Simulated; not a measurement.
## How many bands does the GW gap of Ag2S (P2_1/c) need?

Wanted: a G0W0 gap for Ag2S (P2_1/c) that is converged in bands and cutoff, or an estimate of the limit.

Method: G0W0 on LDA, plane waves, PAW.

Most raw output is cut from this account.

In doubt: one-shot GW on d or f shells is unsure (steps 2, 3, 4, 5, 6), so the values of those runs are not to be relied on.

**1. Starting point**

The structure is monoclinic, space group P2_1/c (No. 14). Conventional cell: a = 4.231 Å, b = 6.930 Å, c = 8.290 Å, α = 90.00°, β = 110.70°, γ = 90.00°. Nearest to Ag lie 3 S at 2.48 to 3.03 Å. Nearest to Ag lie 4 S at 2.55 to 2.99 Å. S has 7 Ag at 2.48 to 3.03 Å nearest. Farther neighbours and most contacts between anions are not listed.

Structure file:

```cif
data_structure
_symmetry_space_group_name_H-M 'P 1'
_symmetry_Int_Tables_number 1
_cell_length_a 4.2310
_cell_length_b 6.9300
_cell_length_c 8.2904
_cell_angle_alpha 90.000
_cell_angle_beta 110.698
_cell_angle_gamma 90.000
_cell_volume 227.39
loop_
_atom_site_label
_atom_site_type_symbol
_atom_site_fract_x
_atom_site_fract_y
_atom_site_fract_z
_atom_site_occupancy
Ag1 Ag 0.45620 0.98310 0.69250 1
Ag2 Ag 0.54380 0.48310 0.80750 1
Ag3 Ag 0.54380 0.01690 0.30750 1
Ag4 Ag 0.45620 0.51690 0.19250 1
Ag5 Ag 0.85350 0.67870 0.56380 1
Ag6 Ag 0.14650 0.17870 0.93620 1
Ag7 Ag 0.14650 0.32130 0.43620 1
Ag8 Ag 0.85350 0.82130 0.06380 1
S9 S 0.23880 0.76200 0.86940 1
S10 S 0.76120 0.26200 0.63060 1
S11 S 0.76120 0.23800 0.13060 1
S12 S 0.23880 0.73800 0.36940 1
```

The cell and positions come from the Crystallography Open Database and are kept as given unless a step says otherwise. The default PAW set here is soft_2. Its files were made with PBE.

**2. 171 empty bands, screening to 48 eV**

Now the one-shot GW correction: screening in the RPA, then the self-energy of the levels asked for.

Input file input.yaml:

```yaml
crystal:
  lattice:
    - [4.231, 0.0, 0.0]
    - [0.0, 6.93, 0.0]
    - [-2.9302236439, 0.0, 7.7552644279]
  atoms:
    - { symbol: Ag, position: [0.4562, 0.9831, 0.6925] }
    - { symbol: Ag, position: [0.5438, 0.4831, 0.8075] }
    - { symbol: Ag, position: [0.5438, 0.0169, 0.3075] }
    - { symbol: Ag, position: [0.4562, 0.5169, 0.1925] }
    - { symbol: Ag, position: [0.8535, 0.6787, 0.5638] }
    - { symbol: Ag, position: [0.1465, 0.1787, 0.9362] }
    - { symbol: Ag, position: [0.1465, 0.3213, 0.4362] }
    - { symbol: Ag, position: [0.8535, 0.8213, 0.0638] }
    - { symbol: S, position: [0.2388, 0.762, 0.8694] }
    - { symbol: S, position: [0.7612, 0.262, 0.6306] }
    - { symbol: S, position: [0.7612, 0.238, 0.1306] }
    - { symbol: S, position: [0.2388, 0.738, 0.3694] }
kpoints:
  mp_grid: { grid: [4, 2, 2] }
hamiltonian:
  xc: lda
scf:
  occupations: { method: fixed }
gw:
  n_empty_bands: 171
  ecut_chi: 48
  qp_bands: [v4, c4]
  qp_kpoints: band_edges
  screening: { model: contour_deformation }
```

On the command line:

```
> dft run input.yaml --threads 3 --pin off --max-ram 92160MiB --backend cuda --events-out ev --progress --plain --runs-dir out --devices 1 --max-vram 13GiB
```

Wall time 18 s (1 × NVIDIA H100 80GB HBM3 (shared by 6 runs) with 3 threads of AMD EPYC 7R13 (Zen 3), shared host); peak memory 1.5 GiB.

This step gave:

```yaml
bands_summed: 259
rpa_eps_infinity_on_this_mesh_eigenvalues: 15.94, 17.00, 24.19
plane_waves_in_the_screening_matrix: 173
q_points_in_the_mesh: 16
g0w0_gap_on_the_mesh: 0.9565 eV
k_of_the_valence_top: 0, 0, 0
k_of_the_conduction_bottom: 0, 0, 0
starting_gap_on_the_mesh: 0.5986 eV
z_at_the_valence_top: 0.7369
z_at_the_conduction_bottom: 0.7502
least_direct_g0w0_gap_on_the_computed_points: 0.9565 eV
```

The gap on the mesh goes from 0.60 eV to 0.96 eV, a correction of +0.36 eV. Between the two edge states, bare exchange in place of the xc potential would open the gap by 4.71 eV, and correlation takes back 4.36 eV.

**3. 485 empty bands, screening to 96 eV**

Another rung: the empty bands reach about as high as the screening cutoff, so the two stay in balance.

input.yaml, as its differences from that of step 2:

```diff
@@ -25,4 +25,4 @@
 gw:
-  n_empty_bands: 171
-  ecut_chi: 48
+  n_empty_bands: 485
+  ecut_chi: 96
   qp_bands: [v4, c4]
```

The job ended after 27 s (1 × NVIDIA H100 80GB HBM3 (shared by 6 runs) with 3 threads; peak memory 2.2 GiB; 45 s of CPU time).

This step gave:

```
bands summed                                 : 573
RPA ε∞ on this mesh (eigenvalues)            : 15.81, 16.89, 23.91
plane waves in the screening matrix          : 501
q-points in the mesh                         : 16
G0W0 gap on the mesh                         : 0.9740 eV
k of the valence top                         : 0, 0, 0
k of the conduction bottom                   : 0, 0, 0
starting gap on the mesh                     : 0.5986 eV
Z at the valence top                         : 0.7308
Z at the conduction bottom                   : 0.7441
least direct G0W0 gap on the computed points : 0.9740 eV
```

Against the run with 4×2×2 mesh, 171 empty bands, screening to 48 eV, the gap moves by +0.017 eV.

**4. 1045 empty bands, screening to 160 eV**

input.yaml, as its differences from that of step 3:

```diff
@@ -25,4 +25,4 @@
 gw:
-  n_empty_bands: 485
-  ecut_chi: 96
+  n_empty_bands: 1045
+  ecut_chi: 160.0
   qp_bands: [v4, c4]
```

Wall time 2.6 min (1 × NVIDIA H100 80GB HBM3 (shared by 6 runs) with 3 threads); peak memory 4.4 GiB; 5 min of CPU time.

Numbers from this step:

| Quantity | Value |
| --- | --- |
| bands summed | 1133 |
| RPA ε∞ on this mesh (eigenvalues) | 15.78, 16.85, 23.84 |
| plane waves in the screening matrix | 1043 |
| G0W0 gap on the mesh | 0.9785 eV |
| k of the valence top | 0, 0, 0 |
| k of the conduction bottom | 0, 0, 0 |
| starting gap on the mesh | 0.5986 eV |
| least direct G0W0 gap on the computed points | 0.9785 eV |

Against the run with 4×2×2 mesh, 485 empty bands, screening to 96 eV, the gap moves by +0.005 eV.

**5. Changing the frequency model: 4×2×2 mesh, 1045 empty bands, screening to 160 eV, plasmon pole**

A plasmon pole stands in for the full frequency dependence of the screening; this run shows what that costs in accuracy.

input.yaml, as its differences from that of step 4:

```diff
@@ -29,2 +29,2 @@
   qp_kpoints: band_edges
-  screening: { model: contour_deformation }
+  screening: { model: godby_needs }
```

The job ended after 2.6 min (1 × NVIDIA H100 80GB HBM3 (shared by 6 runs) with 3 threads; peak memory 5.2 GiB; 5 min of CPU time).

This step gave:

| Item | Value |
| --- | --- |
| bands summed | 1133 |
| plasmon-pole fit frequency | 32.67 eV |
| RPA ε∞ on this mesh (eigenvalues) | 15.78, 16.85, 23.84 |
| plane waves in the screening matrix | 1043 |
| G0W0 gap on the mesh | 1.004 eV |
| k of the valence top | 0, 0, 0 |
| k of the conduction bottom | 0, 0, 0 |
| starting gap on the mesh | 0.5986 eV |
| least direct G0W0 gap on the computed points | 1.004 eV |

Against the run with 4×2×2 mesh, 1045 empty bands, screening to 160 eV, the gap moves by +0.03 eV.

**6. Changing the files and raising the bands: 4×2×2 mesh, 1548 empty bands, screening to 208 eV, hard PAW files**

Other atomic data (hard PAW) test the pseudisation: the cutoff goes from 420 to 510 eV, with the same valence electrons. Bands and screening cutoff change too, so the step is no clean test of the files.

input.yaml, as its differences from that of step 5:

```diff
@@ -22,2 +22,3 @@
   xc: lda
+  pseudopotentials: { kind: paw, source: dft }
 scf:
@@ -25,6 +26,6 @@
 gw:
-  n_empty_bands: 1045
-  ecut_chi: 160.0
+  n_empty_bands: 1548
+  ecut_chi: 208.0
   qp_bands: [v4, c4]
   qp_kpoints: band_edges
-  screening: { model: godby_needs }
+  screening: { model: contour_deformation }
```

Run time: 3 min. Hardware: 1 × NVIDIA H100 80GB HBM3 (shared by 6 runs) with 3 threads; peak memory 7.9 GiB.

This step gave:

```yaml
bands_summed: 1636
rpa_eps_infinity_on_this_mesh_eigenvalues: 15.74, 16.81, 23.75
plane_waves_in_the_screening_matrix: 1531
g0w0_gap_on_the_mesh: 0.9798 eV
k_of_the_valence_top: 0, 0, 0
k_of_the_conduction_bottom: 0, 0, 0
starting_gap_on_the_mesh: 0.6000 eV
least_direct_g0w0_gap_on_the_computed_points: 0.9798 eV
```

Against the run with 4×2×2 mesh, 1045 empty bands, screening to 160 eV, the gap moves by +0.001 eV.

**7. Convergence and cost**

Times are wall times on 1 × NVIDIA H100 80GB HBM3 (shared by 6 runs) with 3 threads of AMD EPYC 7R13 (Zen 3), shared host, good to a factor of about two.

| mesh | files | frequency | bands summed | cutoff (eV) | start (eV) | G0W0 (eV) | time | host memory (GiB) |
| --- | --- | --- | --- | --- | --- | --- | --- | --- |
| 4×2×2 | default PAW | contour deformation | 259 | 48 | 0.599 | 0.957 | 18 s | 1.5 |
| 4×2×2 | default PAW | contour deformation | 573 | 96 | 0.599 | 0.974 | 27 s | 2.2 |
| 4×2×2 | default PAW | contour deformation | 1133 | 160 | 0.599 | 0.978 | 2.6 min | 4.4 |
| 4×2×2 | default PAW | plasmon pole | 1133 | 160 | 0.599 | 1.004 | 2.6 min | 5.2 |
| 4×2×2 | hard PAW | contour deformation | 1636 | 208 | 0.600 | 0.980 | 3 min | 7.9 |

How the two edges are built up, in eV (the quasiparticle level is the starting level plus Σx plus Σc less Vxc):

```csv
run,edge,start,Σx,Σc,Vxc,Z,QP
259 bands,valence top,11.70,-25.46,3.18,-22.56,0.74,11.99
259 bands,conduction bottom,12.30,-20.40,-1.18,-22.22,0.75,12.94
573 bands,valence top,11.70,-25.46,2.84,-22.56,0.73,11.65
573 bands,conduction bottom,12.30,-20.40,-1.49,-22.22,0.74,12.63
1133 bands,valence top,11.70,-25.46,2.65,-22.56,0.73,11.46
1133 bands,conduction bottom,12.30,-20.40,-1.68,-22.22,0.74,12.44
```

**8. What came out**

```json
{
  "259 bands, 48 eV": "0.957 eV",
  "573 bands, 96 eV": "0.974 eV",
  "1133 bands, 160 eV": "0.978 eV",
  "estimated limit in bands and cutoff": "0.98 eV",
  "mesh and start": "4×2×2, LDA"
}
```

In words: A line in one over the bands through the two highest rungs gives 0.98 eV, +0.005 eV from the top rung; the pair below gives 0.99 eV, so the series converges faster than that law. The rungs stand 0.03 eV (259 bands), 0.01 eV (573 bands) and 0.00 eV (1133 bands) from it. From 259 to 1133 bands the gap moves by +0.02 eV while the time grows 8.7-fold. Σc changes by −0.52 eV at the valence top and −0.50 eV at the conduction bottom, so the levels themselves move more than the gap between them. The plasmon-pole model gives +0.03 eV against contour deformation, 7 % of the correction, and saved no time in this program. With hard PAW files and 1636 bands the gap is 0.98 eV; the line for the default PAW files gives 0.98 eV at that count, a difference of −0.0002 eV that holds the line's own error too. The cheapest rung within 0.1 eV of this estimate is that with 259 bands (18 s). The 4×2×2 mesh is coarse for this cell (its supercell is 14 Å along the shortest edge). The RPA ε∞ on it, from the LDA start, is 15.78, 16.85 and 23.84; such meshes misread the long-range screening, most where the gap is narrow. A d shell, filled or nearly so, lies near the gap. One-shot GW converges very slowly in bands there, not always from below, and on a semilocal start the gap tends to come out low; starts rich in exact exchange can overshoot instead. The many-body steps are scalar-relativistic: spin-orbit coupling is not in them.

[Paths, hosts, dates, memory and timing lines, banners, echoed tables and standing remarks are left out of the program output.]

[Logs are printed without paths, hosts, clocks, repeated set-up lines and the standing remarks that a program may print on its own settings, such as how far it seeks lower states.]

[Runs of the session that timed out or met a known fault of the program may be left out.]

[Cells called generated may have been cut or substituted from an entry of the Crystallography Open Database or the Materials Project.]

[Hosts, paths, dates, database ids (printed as entryN), source tags and the programs' standing remarks are cut or masked in the printed files.]
